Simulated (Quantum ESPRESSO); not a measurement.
## Optical response of CaF2 (Fluorite)

Aim: the dielectric function of CaF2 (Fluorite), and the optical constants that follow from it.

Method: DFT, PBE, plane waves with norm-conserving potentials (PseudoDojo), scalar-relativistic, independent-particle optical response without local fields and without the non-local commutator, in Quantum ESPRESSO 7.5.

## Step 1: The starting structure

The structure is cubic, space group Fm-3m (No. 225). Conventional cell: a = 5.462 Å, b = 5.462 Å, c = 5.462 Å, α = 90.00°, β = 90.00°, γ = 90.00°. Nearest to Ca lie 8 F at 2.37 Å. Nearest to F lie 4 Ca at 2.37 Å. Farther neighbours and most contacts between anions are not listed.

## Step 2: Ground state

First the ground state: is it a metal or has it a gap?

This step: DFT, PBE, plane waves with norm-conserving potentials (PseudoDojo), scalar-relativistic, ground state (Quantum ESPRESSO 7.5).

File scf.in:

```
&control
  calculation = 'scf'
  prefix = 'x'
  outdir = './tmp'
  pseudo_dir = './'
  verbosity = 'high'
/
&system
  ibrav = 0
  nat = 3
  ntyp = 2
  ecutwfc = 90
  occupations = 'smearing'
  smearing = 'fd'
  degauss = 0.003675
  nbnd = 16
/
&electrons
  conv_thr = 1e-09
  electron_maxstep = 100
/
ATOMIC_SPECIES
  Ca 1.0 Ca.upf
  F 1.0 F.upf
CELL_PARAMETERS angstrom
  0.000000000000 2.731000000000 2.731000000000
  2.731000000000 0.000000000000 2.731000000000
  2.731000000000 2.731000000000 0.000000000000
ATOMIC_POSITIONS crystal
  Ca 0.000000000000 0.000000000000 0.000000000000
  F 0.750000000000 0.750000000000 0.750000000000
  F 0.250000000000 0.250000000000 0.250000000000
K_POINTS automatic
  7 7 7 0 0 0
```

Started as:

```
mpirun -n 4 pw.x -nk 4 -in scf.in
```

Output:

```text
for quantum simulation of materials; please cite

     using ibrav=0 with symmetry is DISCOURAGED, use correct ibrav instead

     G-vector sticks info
     --------------------
     sticks:   dense  smooth     PW     G-vecs:    dense   smooth      PW
     Sum        1333    1333    379                31775    31775    4957

     Using Slab Decomposition

     bravais-lattice index     =            0
     lattice parameter (alat)  =       7.2985  a.u.
     unit-cell volume          =     274.9107 (a.u.)^3
     number of atoms/cell      =            3
     number of atomic types    =            2
     number of electrons       =        24.00
     number of Kohn-Sham states=           16
     kinetic-energy cutoff     =      90.0000  Ry
     charge density cutoff     =     360.0000  Ry
     scf convergence threshold =      1.0E-09
     mixing beta               =       0.7000
     number of iterations used =            8  plain     mixing
     Exchange-correlation= PBE
                           (   1   4   3   4   0   0   0)

     celldm(1)=   7.298533  celldm(2)=   0.000000  celldm(3)=   0.000000
     celldm(4)=   0.000000  celldm(5)=   0.000000  celldm(6)=   0.000000

     crystal axes: (cart. coord. in units of alat)
               a(1) = (   0.000000   0.707107   0.707107 )
               a(2) = (   0.707107   0.000000   0.707107 )
               a(3) = (   0.707107   0.707107   0.000000 )

     reciprocal axes: (cart. coord. in units 2 pi/alat)
               b(1) = ( -0.707107  0.707107  0.707107 )
               b(2) = (  0.707107 -0.707107  0.707107 )
               b(3) = (  0.707107  0.707107 -0.707107 )

     ./Ca.upf
     Pseudo is Norm-conserving + core correction, Zval = 10.0
     Generated using ONCVPSP code by D. R. Hamann
     Using radial grid of 1766 points,  6 beta functions with:
                l(1) =   0
                l(2) =   0
                l(3) =   1
                l(4) =   1
                l(5) =   2
                l(6) =   2

     ./F.upf
     Pseudo is Norm-conserving + core correction, Zval =  7.0
     Generated using ONCVPSP code by D. R. Hamann
     Using radial grid of  832 points,  5 beta functions with:
                l(1) =   0
                l(2) =   0
                l(3) =   1
                l(4) =   1
                l(5) =   2

     atomic species   valence    mass     pseudopotential
     Ca               10.00     1.00000     Ca( 1.00)
     F                 7.00     1.00000     F ( 1.00)

     48 Sym. Ops., with inversion, found

                                    s                        frac. trans.

     [... symmetry matrices left out ...]
   Cartesian axes

     site n.     atom                  positions (alat units)
         1        Ca     tau(   1) = (   0.0000000   0.0000000   0.0000000  )
         2        F      tau(   2) = (   1.0606602   1.0606602   1.0606602  )
         3        F      tau(   3) = (   0.3535534   0.3535534   0.3535534  )

   Crystallographic axes

     site n.     atom                  positions (cryst. coord.)
         1        Ca     tau(   1) = (  0.0000000  0.0000000  0.0000000  )
         2        F      tau(   2) = (  0.7500000  0.7500000  0.7500000  )
         3        F      tau(   3) = (  0.2500000  0.2500000  0.2500000  )

     number of k points=    20  Fermi-Dirac smearing, width (Ry)=  0.0037
                       cart. coord. in units 2pi/alat
        k(    1) = (   0.0000000   0.0000000   0.0000000), wk =   0.0058309
        k(    2) = (   0.1010153   0.1010153  -0.1010153), wk =   0.0466472
        k(    3) = (   0.2020305   0.2020305  -0.2020305), wk =   0.0466472
        k(    4) = (   0.3030458   0.3030458  -0.3030458), wk =   0.0466472
        k(    5) = (   0.2020305  -0.0000000   0.0000000), wk =   0.0349854
        k(    6) = (   0.3030458   0.1010153  -0.1010153), wk =   0.1399417
        k(    7) = (   0.4040610   0.2020305  -0.2020305), wk =   0.1399417
        k(    8) = (  -0.2020305  -0.4040610   0.4040610), wk =   0.1399417
        k(    9) = (  -0.1010153  -0.3030458   0.3030458), wk =   0.1399417
        k(   10) = (  -0.0000000  -0.2020305   0.2020305), wk =   0.0699708
        k(   11) = (   0.4040610  -0.0000000   0.0000000), wk =   0.0349854
        k(   12) = (   0.5050763   0.1010153  -0.1010153), wk =   0.1399417
        k(   13) = (  -0.1010153  -0.5050763   0.5050763), wk =   0.1399417
        k(   14) = (   0.0000000  -0.4040610   0.4040610), wk =   0.0699708
        k(   15) = (   0.6060915  -0.0000000   0.0000000), wk =   0.0349854
        k(   16) = (  -0.0000000  -0.6060915   0.6060915), wk =   0.0699708
[...]
cryst. coord.
[...]
k(   13) = (  -0.0000000   0.2857143  -0.4285714), wk =   0.1399417
        k(   14) = (  -0.0000000   0.2857143  -0.2857143), wk =   0.0699708
        k(   15) = (   0.0000000   0.4285714   0.4285714), wk =   0.0349854
        k(   16) = (   0.0000000   0.4285714  -0.4285714), wk =   0.0699708
        k(   17) = (   0.1428571   0.2857143   0.4285714), wk =   0.1399417
        k(   18) = (   0.1428571   0.2857143  -0.4285714), wk =   0.2798834
        k(   19) = (   0.1428571   0.4285714  -0.4285714), wk =   0.1399417
        k(   20) = (   0.1428571   0.4285714  -0.2857143), wk =   0.1399417

     Dense  grid:    31775 G-vectors     FFT dimensions: (  45,  45,  45)

     Initial potential from superposition of free atoms

     starting charge      23.9951, renormalised to      24.0000
     Starting wfcs are   13 randomized atomic wfcs +    3 random wfcs

     Self-consistent Calculation

     iteration #  1     ecut=    90.00 Ry     beta= 0.70
     Davidson diagonalization with overlap

            56 MiB given to the printing process from OS
            28 MiB allocation reported by mallinfo(arena+hblkhd)
------------------
     ethr =  1.00E-02,  avg # of iterations =  6.5

     total energy              =    -176.42935378 Ry
     estimated scf accuracy    <       0.32568846 Ry

     iteration #  2     ecut=    90.00 Ry     beta= 0.70
     Davidson diagonalization with overlap

            70 MiB given to the printing process from OS
            37 MiB allocation reported by mallinfo(arena+hblkhd)
------------------
     ethr =  1.36E-03,  avg # of iterations =  2.7

     total energy              =    -176.51594070 Ry
     estimated scf accuracy    <       0.26003000 Ry

     iteration #  3     ecut=    90.00 Ry     beta= 0.70
     Davidson diagonalization with overlap

            70 MiB given to the printing process from OS
            38 MiB allocation reported by mallinfo(arena+hblkhd)
------------------
     ethr =  1.08E-03,  avg # of iterations =  2.0

     total energy              =    -176.57044112 Ry
     estimated scf accuracy    <       0.00191002 Ry

     iteration #  4     ecut=    90.00 Ry     beta= 0.70
     Davidson diagonalization with overlap

            71 MiB given to the printing process from OS
            39 MiB allocation reported by mallinfo(arena+hblkhd)
------------------
     ethr =  7.96E-06,  avg # of iterations =  9.4

     total energy              =    -176.57103522 Ry
     estimated scf accuracy    <       0.00026812 Ry

     iteration #  5     ecut=    90.00 Ry     beta= 0.70
     Davidson diagonalization with overlap

            72 MiB given to the printing process from OS
            40 MiB allocation reported by mallinfo(arena+hblkhd)
------------------
     ethr =  1.12E-06,  avg # of iterations =  2.6

     total energy              =    -176.57105389 Ry
     estimated scf accuracy    <       0.00001984 Ry

     iteration #  6     ecut=    90.00 Ry     beta= 0.70
     Davidson diagonalization with overlap

            74 MiB given to the printing process from OS
            41 MiB allocation reported by mallinfo(arena+hblkhd)
------------------
     ethr =  8.27E-08,  avg # of iterations =  4.0

     total energy              =    -176.57106143 Ry
     estimated scf accuracy    <       0.00000874 Ry

     iteration #  7     ecut=    90.00 Ry     beta= 0.70
     Davidson diagonalization with overlap

            74 MiB given to the printing process from OS
            42 MiB allocation reported by mallinfo(arena+hblkhd)
------------------
     ethr =  3.64E-08,  avg # of iterations =  2.4

     total energy              =    -176.57106275 Ry
     estimated scf accuracy    <       0.00000009 Ry

     iteration #  8     ecut=    90.00 Ry     beta= 0.70
     Davidson diagonalization with overlap

            76 MiB given to the printing process from OS
            43 MiB allocation reported by mallinfo(arena+hblkhd)
------------------
     ethr =  3.78E-10,  avg # of iterations =  4.5

     total energy              =    -176.57106282 Ry
     estimated scf accuracy    <       0.00000007 Ry

     iteration #  9     ecut=    90.00 Ry     beta= 0.70
     Davidson diagonalization with overlap

            76 MiB given to the printing process from OS
            44 MiB allocation reported by mallinfo(arena+hblkhd)
------------------
     ethr =  3.07E-10,  avg # of iterations =  2.4

     total energy              =    -176.57106283 Ry
     estimated scf accuracy    <          2.3E-09 Ry

     iteration # 10     ecut=    90.00 Ry     beta= 0.70
     Davidson diagonalization with overlap

            78 MiB given to the printing process from OS
            45 MiB allocation reported by mallinfo(arena+hblkhd)
------------------
     ethr =  9.69E-12,  avg # of iterations =  4.2

     End of self-consistent calculation

          k = 0.0000 0.0000 0.0000 (  3839 PWs)   bands (ev):

   -32.6354 -16.4564 -15.6857 -13.5664 -13.5664 -13.5664   1.3057   1.3057
     1.3057   3.1433   3.1433   3.1433  10.7285  12.5855  12.5855  14.6265

     occupation numbers
     1.0000   1.0000   1.0000   1.0000   1.0000   1.0000   1.0000   1.0000
     1.0000   1.0000   1.0000   1.0000   0.0000   0.0000   0.0000   0.0000

          k = 0.1010 0.1010-0.1010 (  3930 PWs)   bands (ev):

   -32.6293 -16.5080 -15.7381 -13.5742 -13.5742 -13.4760   1.3958   1.3958
     1.4674   2.9170   3.0521   3.0521  11.2366  12.6266  12.6266  14.4422

     occupation numbers
     1.0000   1.0000   1.0000   1.0000   1.0000   1.0000   1.0000   1.0000
     1.0000   1.0000   1.0000   1.0000   0.0000   0.0000   0.0000   0.0000

          k = 0.2020 0.2020-0.2020 (  3942 PWs)   bands (ev):

   -32.6154 -16.5815 -15.9021 -13.5917 -13.5917 -13.2639   1.6224   1.6224
     1.8220   2.4856   2.8306   2.8306  12.2868  12.7174  12.7174  14.2175

     occupation numbers
     1.0000   1.0000   1.0000   1.0000   1.0000   1.0000   1.0000   1.0000
     1.0000   1.0000   1.0000   1.0000   0.0000   0.0000   0.0000   0.0000

     [... further k points left out ...]

     the Fermi energy is     9.0937 ev

!    total energy              =    -176.57106283 Ry
     estimated scf accuracy    <          3.3E-10 Ry
     smearing contrib. (-TS)   =      -0.00000000 Ry
     internal energy E=F+TS    =    -176.57106283 Ry

     The total energy is F=E-TS. E is the sum of the following terms:
     one-electron contribution =     -64.35541997 Ry
     hartree contribution      =      44.91572845 Ry
     xc contribution           =     -37.07939395 Ry
     ewald contribution        =    -120.05197736 Ry

     convergence has been achieved in  10 iterations

     XML data file, charge density, pseudopotentials, collected wavefunctions

                                        0.00s GPU  (     255 calls)

=------------------------------------------------------------------------------=
   JOB DONE.
=------------------------------------------------------------------------------=
```

Elapsed: 6.3 s, on 4 MPI ranks of Arm Neoverse V2, shared host; peak memory 0.08 GiB; 25 s of CPU time.

This step gave:

* total energy: -176.6 Ry
* gap on the k-mesh: 7.361 eV
* direct gap on the mesh: 7.585 eV

There is a gap, 7.36 eV on this mesh (points off the mesh can give less), so no carriers' term is needed.

(Continued in part 2 of 3.)

[Machine, clock, banner and «Message from routine» lines are left out of the logs.]

[Logs are printed without paths, hosts, clocks, repeated set-up lines and the standing remarks that a program may print on its own settings, such as how far it seeks lower states.]

[Hosts, paths, dates, database ids (printed as entryN), source tags and the programs' standing remarks are cut or masked in the printed files.]
